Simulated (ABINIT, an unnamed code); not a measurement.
# LuAs (Fm-3m): phonons by linear response, part 3 of 4

How does LuAs (Fm-3m) vibrate, and is this structure a minimum?

ABINIT 10.8.3; DFT PBE, scalar-relativistic, plane waves, PseudoDojo norm-conserving pseudopotentials.

So far. Step 4 (Ground state): The cell stands at -0.49 GPa: the relaxation ran with a smoothed and higher cutoff, and the difference is a stress of the finite basis. Step 5 (Zone-centre response): The acoustic modes at Γ come out as far as 3.4 cm⁻¹ from zero, where they should vanish, a small numerical error. The relaxed cell has a = 5.695 Å (conventional setting).

## (7) Dispersion

anaddb transforms the dynamical matrices to force constants and back along the path; points of the mesh come back as solved, but for the sum rule and, in polar crystals, the LO-TO term at Γ; the rest is interpolation.

The input, anaddb.abi:

```
ddb_filepath "all_DDB"
output_file "anaddb.abo"
outdata_prefix "anaddb"
ifcflag 1
ngqpt 2 2 2
nqshft 1
q1shft 0.0 0.0 0.0
asr 1
chneut 0
dipdip 0
dipquad 0
quadquad 0
enunit 0
eivec 0
nph1l 62
qph1l 
    0.0 0.0 0.0 1.0
    0.05 0.0 0.05 1.0
    0.1 0.0 0.1 1.0
    0.15 0.0 0.15 1.0
    0.2 0.0 0.2 1.0
    0.25 0.0 0.25 1.0
    0.3 0.0 0.3 1.0
    0.35 0.0 0.35 1.0
    0.4 0.0 0.4 1.0
    0.45 0.0 0.45 1.0
    0.5 0.0 0.5 1.0
    0.5125 0.025 0.5125 1.0
    0.525 0.05 0.525 1.0
    0.5375 0.075 0.5375 1.0
    0.55 0.1 0.55 1.0
    0.5625 0.125 0.5625 1.0
    0.575 0.15 0.575 1.0
    0.5875 0.175 0.5875 1.0
    0.6 0.2 0.6 1.0
    0.6125 0.225 0.6125 1.0
    0.625 0.25 0.625 1.0
    0.375 0.375 0.75 1.0
    0.3375 0.3375 0.675 1.0
    0.3 0.3 0.6 1.0
    0.2625 0.2625 0.525 1.0
    0.225 0.225 0.45 1.0
    0.1875 0.1875 0.375 1.0
    0.15 0.15 0.3 1.0
    0.1125 0.1125 0.225 1.0
    0.075 0.075 0.15 1.0
    0.0375 0.0375 0.075 1.0
    0.0 0.0 0.0 1.0
    0.05 0.05 0.05 1.0
    0.1 0.1 0.1 1.0
    0.15 0.15 0.15 1.0
    0.2 0.2 0.2 1.0
    0.25 0.25 0.25 1.0
    0.3 0.3 0.3 1.0
    0.35 0.35 0.35 1.0
    0.4 0.4 0.4 1.0
    0.45 0.45 0.45 1.0
    0.5 0.5 0.5 1.0
    0.5 0.475 0.525 1.0
    0.5 0.45 0.55 1.0
    0.5 0.425 0.575 1.0
    0.5 0.4 0.6 1.0
    0.5 0.375 0.625 1.0
    0.5 0.35 0.65 1.0
    0.5 0.325 0.675 1.0
    0.5 0.3 0.7 1.0
    0.5 0.275 0.725 1.0
    0.5 0.25 0.75 1.0
    0.5 0.225 0.725 1.0
    0.5 0.2 0.7 1.0
    0.5 0.175 0.675 1.0
    0.5 0.15 0.65 1.0
    0.5 0.125 0.625 1.0
    0.5 0.1 0.6 1.0
    0.5 0.075 0.575 1.0
    0.5 0.05 0.55 1.0
    0.5 0.025 0.525 1.0
    0.5 0.0 0.5 1.0
```

The input, mrgddb.in:

```
all_DDB
merged
3
dfpt_gammao_DDB
dfpt_qo_DS1_DDB
dfpt_qo_DS2_DDB
```

Launch:

```
> mrgddb < mrgddb.in > mrgddb.log
> OMP_NUM_THREADS=1 anaddb anaddb.abi > anaddb.log
```

anaddb.abo, the main output file:

```text
[banners, grids, parts of the stress and lines that vanish by symmetry left out]
-outvars_anaddb: echo values of input variables ----------------------

 Flags :
[...]
Phonon wavevector (reduced coordinates) :  0.00000  0.00000  0.00000
 Phonon energies in Hartree :
[...]
Phonon frequencies in cm-1    :
-  0.000000E+00  0.000000E+00  0.000000E+00  1.649120E+02  1.649120E+02
-  1.649120E+02
[...]
Phonon wavevector (reduced coordinates) :  0.05000  0.00000  0.05000
 Phonon energies in Hartree :
[...]
Phonon frequencies in cm-1    :
-  1.562526E+01  1.562526E+01  2.764467E+01  1.645807E+02  1.653716E+02
-  1.653716E+02
[...]
Phonon wavevector (reduced coordinates) :  0.10000  0.00000  0.10000
 Phonon energies in Hartree :
[...]
Phonon frequencies in cm-1    :
-  3.024894E+01  3.024894E+01  5.371563E+01  1.636792E+02  1.665836E+02
-  1.665836E+02
[...]
Phonon wavevector (reduced coordinates) :  0.15000  0.00000  0.15000
 Phonon energies in Hartree :
[...]
Phonon frequencies in cm-1    :
-  4.301073E+01  4.301073E+01  7.647759E+01  1.626204E+02  1.681126E+02
-  1.681126E+02
[...]
Phonon wavevector (reduced coordinates) :  0.20000  0.00000  0.20000
 Phonon energies in Hartree :
[...]
Phonon frequencies in cm-1    :
-  5.330816E+01  5.330816E+01  9.377629E+01  1.625087E+02  1.694194E+02
-  1.694194E+02
  Phonon wavevector (reduced coordinates) :  0.25000  0.00000  0.25000
 Phonon energies in Hartree :
[...]
Phonon frequencies in cm-1    :
-  6.087108E+01  6.087108E+01  1.032203E+02  1.651209E+02  1.700577E+02
-  1.700577E+02
  Phonon wavevector (reduced coordinates) :  0.30000  0.00000  0.30000
 Phonon energies in Hartree :
[...]
Phonon frequencies in cm-1    :
-  6.578656E+01  6.578656E+01  1.042908E+02  1.698320E+02  1.698320E+02
-  1.709524E+02
  Phonon wavevector (reduced coordinates) :  0.35000  0.00000  0.35000
 Phonon energies in Hartree :
[...]
Phonon frequencies in cm-1    :
-  6.847071E+01  6.847071E+01  9.971874E+01  1.688684E+02  1.688684E+02
-  1.779534E+02
  Phonon wavevector (reduced coordinates) :  0.40000  0.00000  0.40000
 Phonon energies in Hartree :
[...]
Phonon frequencies in cm-1    :
-  6.957948E+01  6.957948E+01  9.311696E+01  1.675738E+02  1.675738E+02
-  1.839273E+02
  Phonon wavevector (reduced coordinates) :  0.45000  0.00000  0.45000
 Phonon energies in Hartree :
[...]
Phonon frequencies in cm-1    :
-  6.984665E+01  6.984665E+01  8.756933E+01  1.664872E+02  1.664872E+02
-  1.877709E+02
  Phonon wavevector (reduced coordinates) :  0.50000  0.00000  0.50000
 Phonon energies in Hartree :
[...]
Phonon frequencies in cm-1    :
-  6.986015E+01  6.986015E+01  8.540854E+01  1.660654E+02  1.660654E+02
-  1.890831E+02
  Phonon wavevector (reduced coordinates) :  0.51250  0.02500  0.51250
 Phonon energies in Hartree :
[...]
Phonon frequencies in cm-1    :
-  6.995768E+01  7.032513E+01  8.544443E+01  1.660248E+02  1.661740E+02
-  1.890717E+02
  Phonon wavevector (reduced coordinates) :  0.52500  0.05000  0.52500
 Phonon energies in Hartree :
[...]
Phonon frequencies in cm-1    :
-  7.024785E+01  7.169178E+01  8.555008E+01  1.659033E+02  1.664961E+02
-  1.890370E+02
  Phonon wavevector (reduced coordinates) :  0.53750  0.07500  0.53750
 Phonon energies in Hartree :
[...]
Phonon frequencies in cm-1    :
-  7.072350E+01  7.388059E+01  8.571947E+01  1.657014E+02  1.670198E+02
-  1.889778E+02
[...]
Phonon wavevector (reduced coordinates) :  0.50000  0.47500  0.52500
 Phonon energies in Hartree :
[...]
Phonon frequencies in cm-1    :
-  8.989428E+01  9.009888E+01  1.428447E+02  1.607178E+02  1.619464E+02
-  1.940116E+02
  Phonon wavevector (reduced coordinates) :  0.50000  0.45000  0.55000
 Phonon energies in Hartree :
[...]
Phonon frequencies in cm-1    :
-  8.909229E+01  8.985652E+01  1.391090E+02  1.606438E+02  1.647256E+02
-  1.930620E+02
  Phonon wavevector (reduced coordinates) :  0.50000  0.42500  0.57500
 Phonon energies in Hartree :
[...]
Phonon frequencies in cm-1    :
-  8.790221E+01  8.943175E+01  1.342100E+02  1.605219E+02  1.680300E+02
-  1.916005E+02
  Phonon wavevector (reduced coordinates) :  0.50000  0.40000  0.60000
 Phonon energies in Hartree :
[...]
Phonon frequencies in cm-1    :
-  8.652680E+01  8.881738E+01  1.286651E+02  1.603432E+02  1.713608E+02
-  1.897997E+02
  Phonon wavevector (reduced coordinates) :  0.50000  0.37500  0.62500
 Phonon energies in Hartree :
[...]
Phonon frequencies in cm-1    :
-  8.521644E+01  8.803832E+01  1.227707E+02  1.600850E+02  1.744792E+02
-  1.878779E+02
  Phonon wavevector (reduced coordinates) :  0.50000  0.35000  0.65000
 Phonon energies in Hartree :
[...]
Phonon frequencies in cm-1    :
-  8.423329E+01  8.716261E+01  1.167985E+02  1.597258E+02  1.772335E+02
-  1.860648E+02
[...]
Phonon wavevector (reduced coordinates) :  0.50000  0.02500  0.52500
 Phonon energies in Hartree :
[...]
Phonon frequencies in cm-1    :
-  7.016724E+01  7.067122E+01  8.547953E+01  1.659283E+02  1.663381E+02
-  1.890597E+02
  Phonon wavevector (reduced coordinates) :  0.50000  0.00000  0.50000
 Phonon energies in Hartree :
[...]
Phonon frequencies in cm-1    :
-  6.986015E+01  6.986015E+01  8.540854E+01  1.660654E+02  1.660654E+02
-  1.890831E+02
-
```

Hardware: 1 thread of Arm Neoverse V1, shared host.

Read from the output:

```
lowest frequency on the path : 0 cm⁻¹
```

Anaddb. The phonon branches at the labelled points (cm⁻¹):

```
    point  branch 1  branch 2  branch 3  branch 4  branch 5  branch 6
        Γ         0         0         0       165       165       165
  halfway        61        61       103       165       170       170
        X        70        70        85       166       166       189
  halfway        72        80        86       165       169       189
        U        78        88       101       162       174       188
jump to K        78        88       101       162       174       188
  halfway        70        76       114       156       176       176
        Γ         0         0         0       165       165       165
  halfway        65        65       103       162       162       180
        L        90        90       144       161       161       194
  halfway        85        88       123       160       174       188
        W        85        85       101       158       183       183
  halfway        76        86        87       163       172       188
        X        70        70        85       166       166       189
```

The phonon branches as a text plot (rows in cm⁻¹):

```
    190 |           ********                  *********     *****
    182 |         **        ****            **         *****
    174 |      ***      ****   *****      **         ***    ***
    166 |******************       ***********      **         ***
    158 |                  *********         *****************
    150 |
    142 |                                       ****
    134 |                                      *    *
    125 |                   ****              *      **
    117 |                       *            *         *
    109 |                  *                            *
    101 |      ***        *      *          *            ***
     93 |    **   **     *                      *****       **
     85 |           ************           *  **    *************
     77 |   *          ****    ** **         *              ****
     69 |       ********        **        * *                  **
     61 |      *                 *
     53 |  * **                   ***      *
     45 |   *                     **     **
     36 |                           *
     28 | **                         *   *
     20 |                            *  *
     12 | *                             *
      4 |*                            **
         Γ           X  U|K            Γ         L        W     X
```

All branches are real along the path.

## (8) Sums over the zone

Sums over the zone need many more wavevectors than were solved, so the interpolation is sampled on a dense mesh.

The input, anaddb.abi:

```
ddb_filepath "all_DDB"
output_file "anaddb.abo"
outdata_prefix "anaddb"
ifcflag 1
ngqpt 2 2 2
nqshft 1
q1shft 0.0 0.0 0.0
asr 1
chneut 0
dipdip 0
dipquad 0
quadquad 0
prtdos 2
ng2qpt 14 14 14
dosdeltae 4.5563e-06
ntemper 11
temperinc 100.0
tempermin 0.0
```

Launch:

```
> OMP_NUM_THREADS=1 anaddb anaddb.abi > anaddb.log
```

anaddb.abo, the main output file:

```text
-outvars_anaddb: echo values of input variables ----------------------

 Flags :
     ifcflag         1
 Miscellaneous information :
         asr         1
      chneut         0
 Interatomic Force Constants Inputs :
      dipdip         0
     dipquad         0
    quadquad         0
      ifcana         0
      ifcout         0
 Description of grid 1 :
        brav         1
       ngqpt         2         2         2
      nqshft         1
      q1shft
                     0.00000000E+00  0.00000000E+00  0.00000000E+00
 Phonon DOS information :
   dosdeltae  4.55630000E-06
    dossmear  4.55633525E-06
 Description of grid 2 (Fourier interp. or BZ sampling):
      ng2qpt        14        14        14
      ngrids         4
      q2shft         0.00000000E+00  0.00000000E+00  0.00000000E+00

================================================================================

 read the DDB information and perform some checks

  ==== Info on the Cryst% object ====
 Real(R)+Recip(G) space primitive vectors, cartesian coordinates (Bohr,Bohr^-1):
 R(1)=  0.0000000  5.3811421  5.3811421  G(1)= -0.0929171  0.0929171  0.0929171
 R(2)=  5.3811421  0.0000000  5.3811421  G(2)=  0.0929171 -0.0929171  0.0929171
 R(3)=  5.3811421  5.3811421  0.0000000  G(3)=  0.0929171  0.0929171 -0.0929171
 Unit cell volume ucvol=  3.1164013E+02 bohr^3
 Angles (23,13,12)=  6.00000000E+01  6.00000000E+01  6.00000000E+01 degrees
 Time-reversal symmetry is present
 Reduced atomic positions [iatom, xred, symbol]:
    1)    0.5000000  0.5000000  0.5000000  Lu
    2)    0.0000000  0.0000000  0.0000000  As

 DDB file with 3 blocks has been read.

================================================================================

 Calculation of the interatomic forces

       Homogeneous q point set in the B.Z.
 Grid q points  :        8
  1)   0.00000000E+00  0.00000000E+00  0.00000000E+00
  2)   5.00000000E-01  0.00000000E+00  0.00000000E+00
  3)   0.00000000E+00  5.00000000E-01  0.00000000E+00
  4)   5.00000000E-01  5.00000000E-01  0.00000000E+00
  5)   0.00000000E+00  0.00000000E+00  5.00000000E-01
  6)   5.00000000E-01  0.00000000E+00  5.00000000E-01
  7)   0.00000000E+00  5.00000000E-01  5.00000000E-01
  8)   5.00000000E-01  5.00000000E-01  5.00000000E-01

 The interatomic forces have been obtained

================================================================================

 Calculation of phonon density of states

 Average speed of sound partial sums:     0.1458916117E-02 (at units)
-                                   =           3.1917 [km/s]

 Debye frequency from partial sums:     0.8387441861E-03 (Ha)
-                                 =     0.5518671635E+01 (THz)
-Debye temperature from partial sums:     0.2648544662E+03 (K)

 Average speed of sound:     0.1683185938E-02 (at units)
-                      =           3.6823 [km/s]

 Debye frequency from DOS:     0.9676789527E-03 (Ha)
-                        =     0.6367021646E+01 (THz)
-Debye temperature from DOS:     0.3055688453E+03 (K)

-
```

Read from the output:

```yaml
share_of_modes_beyond_3i_cm_minus1_on_the_dense_interpolated_mesh: 0
zero_point_energy_per_atom: 24.26 meV
heat_capacity_at_300_k: 24.06 J/(mol atoms K)
vibrational_entropy_at_300_k: 38.80 J/(mol atoms K)
```

The phonon density of states has structure finer than the step of the table below, so its rows give means over 10 cm⁻¹, whole bins alone (the curve runs from -30 to 224 cm⁻¹). Peaks (cm⁻¹: height): 86.0: 0.173, 160.0: 0.199, 170.0: 0.105, 186.0: 0.122.

Tetrahedra. Phonon density of states against wavenumber; means over each step:

```
wavenumber (cm⁻¹)  phonon density of states (1/cm⁻¹/cell)
                0                                  3.0e-6
               10                                  6.8e-5
               20                                  4.8e-4
               30                                 0.00142
               40                                 0.00320
               50                                 0.00602
               60                                  0.0118
               70                                  0.0362
               80                                  0.0897
               90                                  0.0622
              100                                  0.0191
              110                                  0.0273
              120                                  0.0254
              130                                  0.0122
              140                                 0.00289
              150                                  3.9e-5
              160                                  0.0945
              170                                  0.0882
              180                                  0.0716
              190                                  0.0449
              200                                       0
```

Harmonic thermodynamic functions per atom, summed over the density of states scaled to three modes an atom; melting is ignored. Thermodynamic functions:

```
T (K)  F_vib (meV/atom)  S (J/mol-atom/K)  C_V (J/mol-atom/K)
    0             24.26                 0                   0
   50             23.58             4.637               9.687
  100             18.57             14.56               18.52
  200             -4.73             29.23               23.03
  300            -40.28              38.8               24.06
  400            -84.27             45.78               24.44
  500            -134.7             51.25               24.62
  600            -190.2             55.75               24.72
  700              -250             59.57               24.78
  800            -313.5             62.88               24.82
  900            -380.2              65.8               24.84
 1000            -449.8             68.42               24.86
```

At 300 K the heat capacity has reached 96 % of the Dulong-Petit value.

[end of part 3 of 4]

[Host names and launcher messages were left out of these logs when they were recorded.]

[Logs are printed without paths, hosts, clocks, repeated set-up lines and the standing remarks that a program may print on its own settings, such as how far it seeks lower states.]

[Hosts, paths, dates, database ids (printed as entryN), source tags and the programs' standing remarks are cut or masked in the printed files.]
